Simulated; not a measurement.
# The substitutional impurity Zn_Si in Si3N4 (P6_3/m) at charge +1, part 2 of 2

Aim: the structure, spin and electronic states of Zn_Si in Si3N4 (P6_3/m) with charge +1. The model is a cell of 126 host atoms with 1 Si taken out and 1 Zn put in.

Plane-wave PAW DFT, PBEsol; relaxation and single points of a defect supercell at fixed charge in a uniform background.

So far: Starting point; Relaxation, PBEsol.

## 3. Single point on the relaxed structure

Level of this step: plane-wave PAW DFT, PBEsol; single point of a charged defect supercell on the structure relaxed with PBEsol; PAW set soft_1.

Defect states can disperse in a cell of this size, so the energy is taken again at a 2×2×2 shifted mesh, on the relaxed structure. This run also reports how far each state near the gap is spread, and the spin density at the nuclei.

The sampling is now a 2×2×2 shifted mesh.

File qp1_M3.point/input.yaml:

```yaml
crystal:
  checkpoint: "../qp1_M3.relax.run"
  host: checkpoint
total_charge: 1
basis:
  ecutwfc: 420
  xc_grid: 2
hamiltonian:
  xc: pbesol
  pseudopotentials: { kind: paw, paw: { folder: soft_1 }, xc_functional: pbe }
kpoints:
  mp_grid: { grid: [2, 2, 2], shift: [0.5, 0.5, 0.5] }
magnetization:
  spin_polarized: true
  initial_magnetization: 3
  spin_locking: { lock_magnetization: hard }
scf:
  occupations: { method: fermi_dirac, width: 0.01 }
  max_iter: 100
output:
  forces: true
  eigenvalues: true
  charged_corrections:
    epsilon: [4.29, 4.29, 4.37]
    static_epsilon: [8.29, 8.29, 8.25]
    defect_position: [0.352834, 0.473222, 0.583333]
  eigenstates: { localisation: true }
  populations: true
  efg: {}
checkpoint:
  read: "../qp1_M3.relax.run"
  write: "../qp1_M3.point.run"
  compress: false
  write_wavefunctions: false
  write_every: 100000
```

The run is started by

```bash
dft run input.yaml --threads 4 --pin off --max-ram 15073MiB --backend cpu --events-out ev --progress --plain --runs-dir out
```

Numbers of over 12 decimals in the logs are rounded to 6 here.

Output:

```text
[...]
crystal.checkpoint: the structure is that of <dir>, a `relax` run, at its step 7: its result, under pbesol at a charge of 1 e; 126 atoms read, 0 with a starting moment; crystal.structure_sha256 for this input is
[...]
Crystal: 126 atoms, lattice volume = 1318.628 Å³
Basis set: ecut = 420 eV, 25805 PW (Γ), exchange–correlation on 180×180×120 points (8 copies of the dense FFT grid, shifted against one another)
Bands: 419, of which v1, the nominal top of the filled ones, is band 292 counted from 1 (291 counted from 0)
Symmetry: 1 space group operations
[...]
k-points: 4 of 8 (time reversal used)
[...]
Stability of the state it starts from, as read at its close in the collinear treatment: not read negative (Ritz values of 1 − χ₀K, real part plus size of imaginary part, from 1.1 to 1.4, by its mixing steps under no symmetry); [...]
Starting moments: Σ|m| = 3 μB on 126 of 126 sites; this step starts from the density that it was given
[...]
iter 1 solved again at ethr=1.74e-5 eV; its pass at ethr=3.10e-3 eV (dr2=1.01e-1 eV) is discarded
[...]
SCF iter  14: F=-63625.445490 eV  HF=-63625.445490 eV  |F-HF|=4.07e-10  |Δ(HF+E_count)|=   2.90e-9  Δρ=2.74e-7 (↑1.52e-7 ↓2.74e-7)  dr2=3.18e-9  dr2_m=1.40e-10  M=3.000 μB ∫|m|=3.186 μB  ethr=7.50e-12  ⟨swp⟩=3.2  Hψ=6732  notcnv=0
SCF 1 converged in 14 iterations: F = -63625.445490 eV  dr2 = 3.18e-9
[...]
SCF converged after 14 iterations
[...]
Magnetization: 3.0000 μB (293.0000 up, 290.0000 down)
Absolute magnetization: 3.1912 μB (∫|ρ↑−ρ↓|, with the PAW one-centre terms)
[...]
Per-site moments (μB) at R_I (Å): [(-0.000122722, 0.713577), (4.719894760253159e-5, 0.692556), (-0.000131931, 0.713328), [... 123 left out ...]
Free energy (F): -63625.445490 eV
[...]
Internal energy: -63625.439435 eV  (E = F + TS)
E sigma→0 (E₀):  -63625.442463 eV
Entropy (-TS):   -0.006055 eV (-0.048 meV/atom)
Fermi energy:    7.924408 (↑ 10.305474, ↓ 7.884121) eV
[...]
--- Forces (eV/Å), atoms counted from 1 ---
  atom   1  Si    -0.00786012    -0.03781093    -0.00246973
  atom   2  Si    -0.00563043     0.03882180     0.04587546
  [... 41 atoms left out ...]
  atom  44  Zn    -0.03124874     0.01362116     0.00439746
  [... 2 atoms left out ...]
  atom  47  Si    -0.01233902    -0.02298443     0.00227333
  [... 4 atoms left out ...]
  atom  52  Si    -0.03383394     0.03021529     0.00072018
  [... 3 atoms left out ...]
  atom  56  Si    -0.00336627     0.00163219     0.02262535
  [... 5 atoms left out ...]
  atom  62  N      0.01441715    -0.03041694    -0.01737579
  [... 4 atoms left out ...]
  atom  67  N     -0.05326676    -0.04500899    -0.01467442
  [... 3 atoms left out ...]
  atom  71  N      0.01410989     0.00213768    -0.03384542
  [... 14 atoms left out ...]
  atom  86  Si    -0.00608651     0.05245066    -0.06778029
  [... 26 atoms left out ...]
  atom 113  N     -0.00635839     0.00557676     0.04867070
  [... 13 atoms left out ...]
  max |Σ_I F_I| component: 3.66e-6 eV/Å
--- PAW observables at the nuclei: V_zz in 10²¹ V/m², potentials from the cell's mean, atoms counted from 1 ---
  [... 2 lines on atoms farther from the defect left out ...]
  atom   2  Si V_zz =    -1.957955   η = 0.4367   by run symmetry: allowed
            electrostatic potential = -1360.136614 V   contact ρ = 12820.587260 e/Å³   contact ρ_s (e/Å³): all electrons -0.110691, valence -0.108586
  [... 82 lines on atoms farther from the defect left out ...]
  atom  44  Zn V_zz =    -2.184557   η = 0.7013   by run symmetry: allowed
[...]
atom  47  Si V_zz =    -1.337011   η = 0.3497   by run symmetry: allowed
[...]
atom  52  Si V_zz =    -0.613385   η = 0.9767   by run symmetry: allowed
[...]
atom  56  Si V_zz =    +1.138453   η = 0.5712   by run symmetry: allowed
[...]
atom  62  N  V_zz =    +3.804908   η = 0.6317   by run symmetry: allowed
[...]
atom  67  N  V_zz =    -1.506161   η = 0.2213   by run symmetry: allowed
[...]
atom  71  N  V_zz =    +1.188808   η = 0.9738   by run symmetry: allowed
[...]
atom  86  Si V_zz =    -1.887305   η = 0.4723   by run symmetry: allowed
[...]
atom 113  N  V_zz =    +1.128326   η = 0.7895   by run symmetry: allowed
[...]
F Makov-Payne    = n/a  (the rows are of the electrons' constant alone; dft place-levels tells what screens the charge)
[...]
--- Band table (eV; the first three rows and the last of 8) ---
[...]
[... further k-points left out ...]
--- Löwdin populations: 126 sites ---
  site symbol       q [e]    m [muB]
     0     Si      2.6365    -0.0016
     1     Si      2.6607    -0.0065
  [... 41 atoms left out ...]
    43     Zn     10.4349     0.0470
  [... 2 atoms left out ...]
    46     Si      2.6518    -0.0069
  [... 4 atoms left out ...]
    51     Si      2.6464    -0.0090
  [... 3 atoms left out ...]
    55     Si      2.6474    -0.0094
  [... 5 atoms left out ...]
    61      N      5.8613     0.5618
  [... 4 atoms left out ...]
    66      N      5.9638     0.2980
  [... 3 atoms left out ...]
    70      N      5.9997     0.2168
  [... 14 atoms left out ...]
    85     Si      2.6604    -0.0067
  [... 26 atoms left out ...]
   112      N      5.9953     0.2279
  [... 13 atoms left out ...]
  spilling = 0.013979 (of n_electrons = 583.000000)
```

Elapsed: 11 min, on 4 threads of Arm Neoverse V1, shared host; peak memory 10 GiB.

Under PBEsol at a 2×2×2 shifted mesh the largest force component on this structure is 0.15 eV/Å, so it isn't at rest in these settings.

From eigenstates.tsv, first k-point; energies on the run's zero. The participation number counts the atoms that a state is spread over, of 126; bands count from 0.

```tsv
spin	band	energy (eV)	occupation	participation	largest share on	share
down	284	7.556	1.00	57.5	N22	0.07
down	285	7.627	1.00	18.8	N108	0.13
down	286	7.664	1.00	41.3	N113	0.08
down	287	7.720	1.00	36.7	N106	0.07
down	288	7.780	1.00	44.7	N67	0.05
down	289	7.842	0.99	33.0	N71	0.11
down	290	7.916	0.04	26.1	N67	0.10
down	291	8.037	0.00	17.6	N67	0.17
down	292	8.101	0.00	8.6	N62	0.30
down	293	12.676	0.00	92.7	Si18	0.02
down	294	12.751	0.00	112.8	Si53	0.02
up	287	7.582	1.00	57.9	N106	0.04
up	288	7.614	1.00	41.0	N66	0.07
up	289	7.685	1.00	28.3	N23	0.09
up	290	7.717	1.00	36.0	N64	0.07
up	291	7.792	1.00	54.5	N66	0.05
up	292	7.835	1.00	48.6	N67	0.05
up	293	12.666	0.00	92.5	Si98	0.02
up	294	12.739	0.00	112.9	Si53	0.02
up	295	12.774	0.00	95.5	Si100	0.03
up	296	12.943	0.00	86.1	Si10	0.02
up	297	12.976	0.00	85.9	Si56	0.03
```

Löwdin populations of the atoms near the centre, and their excess over far atoms of the same element, which can also hold differences between inequivalent host sites (the log counts sites from 0):

```tsv
atom	distance from the centre (Å)	electrons	excess
Zn44	0.03	10.435	-
N62	1.90	5.861	-0.034
N67	1.90	5.964	0.069
N71	1.90	6.000	0.105
N113	1.91	5.995	0.100
Si2	2.91	2.661	0.024
Si86	2.91	2.660	0.023
Si56	3.06	2.647	0.010
```

The largest moments in the atoms' spheres: N62 0.36, N67 0.18, N113 0.14, N71 0.13, N104 0.09, N20 0.09 μB.

Isotropic hyperfine couplings from the contact spin densities (Fermi contact term with core polarisation, no dipolar part), the largest:

```tsv
atom	isotope	distance from the centre (Å)	contact spin density (e/Å³)	A (MHz)
Zn44	67Zn	0.03	-0.856	-11.9
Si52	29Si	3.08	-0.167	7.3
Si56	29Si	3.06	-0.153	6.7
N62	14N	1.90	0.323	5.1
Si86	29Si	2.91	-0.114	5.0
Si2	29Si	2.91	-0.111	4.9
Si91	29Si	3.11	-0.0971	4.3
Si49	29Si	3.10	-0.0959	4.2
Si89	29Si	3.11	-0.0801	3.5
Si47	29Si	3.10	-0.0782	3.4
```

From the caveats of place-levels on the PBEsol run of this state at a 2×2×2 shifted mesh, each cut to its opening words:

- charge +1 (3 μB): it parts from the run at its places by a charge that spreads by about 2.4 Å along one vector (1.5 Å or more is wide), by its potential at epsilon [4.29, 4.29, [...]
- charge +1 (3 μB): its alignment with the host at atomic sites is doubtful: the mean over the far sites moves by +0.0637 eV from their farther parts to their nearer, more than [...]
- charge +1 (3 μB): its displacements don't fall off away from the defect: farther atoms stand 0.015 Å off the host's places
- charge +1 (3 μB): its moments are held at its close (magnetization.spin_locking), by a field of 0.032 eV a Bohr magneton, and its energy and levels are of the state that this [...]

## 4. What came out

```
charge                                                                 : +1
total moment                                                           : 3.00 μB, locked in the input
energy over the lowest state of this charge, uncorrected               : 0.04 eV
energy gained in the first finished relaxation of this state as set up : 7.04 eV, from the randomly displaced start
largest displacement from the ideal sites                              : 0.17 Å
neighbours of Zn44                                                     : N 1.89, N 1.89, N 1.91, N 1.91, Si 2.91, Si 2.91 Å
move of Zn44 off its site                                              : 0.03 Å
states at the filling edge                                             : filled in part
largest moment in an atom's sphere                                     : 0.36 μB on N62
```

In words: At charge +1 the cell relaxes by 7.04 eV from its start (a figure that depends in part on that start) in its first finished relaxation; after the last one (PBEsol) atoms stand up to 0.17 Å from the ideal sites. place-levels (PBEsol) holds charge +1 at 1 μB (lowest) and 3 μB (0.05 eV over the lowest), and puts (+1/0) at -0.04 eV (with band filling) above the valence top, with a gap of 4.19 eV. Another run of this charge, with another spin or start, lies 0.04 eV lower under PBEsol at a 2×2×2 shifted mesh, a margin that sampling or further relaxation can turn. The energy fell by 7.045 eV from the randomly displaced start; against the sites as typed, N113 ends farthest off, by 0.17 Å, once the mean shift is taken out. Under PBEsol at a 2×2×2 shifted mesh, some levels at the filling edge are filled in part, under a smearing of 0.01 eV. Under PBEsol the spin or a carrier reads as spread out; as far as it is, those hyperfine couplings shrink as the cell grows and aren't those of a centre alone. What this leaves open: the images are only 8.7 Å apart; PBEsol makes the gap too small and tends to spread out bound carriers; force components of up to 0.15 eV/Å remain in a run at the final settings.

[Logs are printed without paths, hosts, clocks, repeated set-up lines and the standing remarks that a program may print on its own settings, such as how far it seeks lower states.]

[Hosts, paths, dates, database ids (printed as entryN), source tags and the programs' standing remarks are cut or masked in the printed files.]

[A defect's name tells the site on which it was built; relaxed atoms can leave that site.]

[For some hosts the program warned that the k-mesh of the response run may be too coarse for force constants and the static dielectric constant; such warnings are not shown here.]
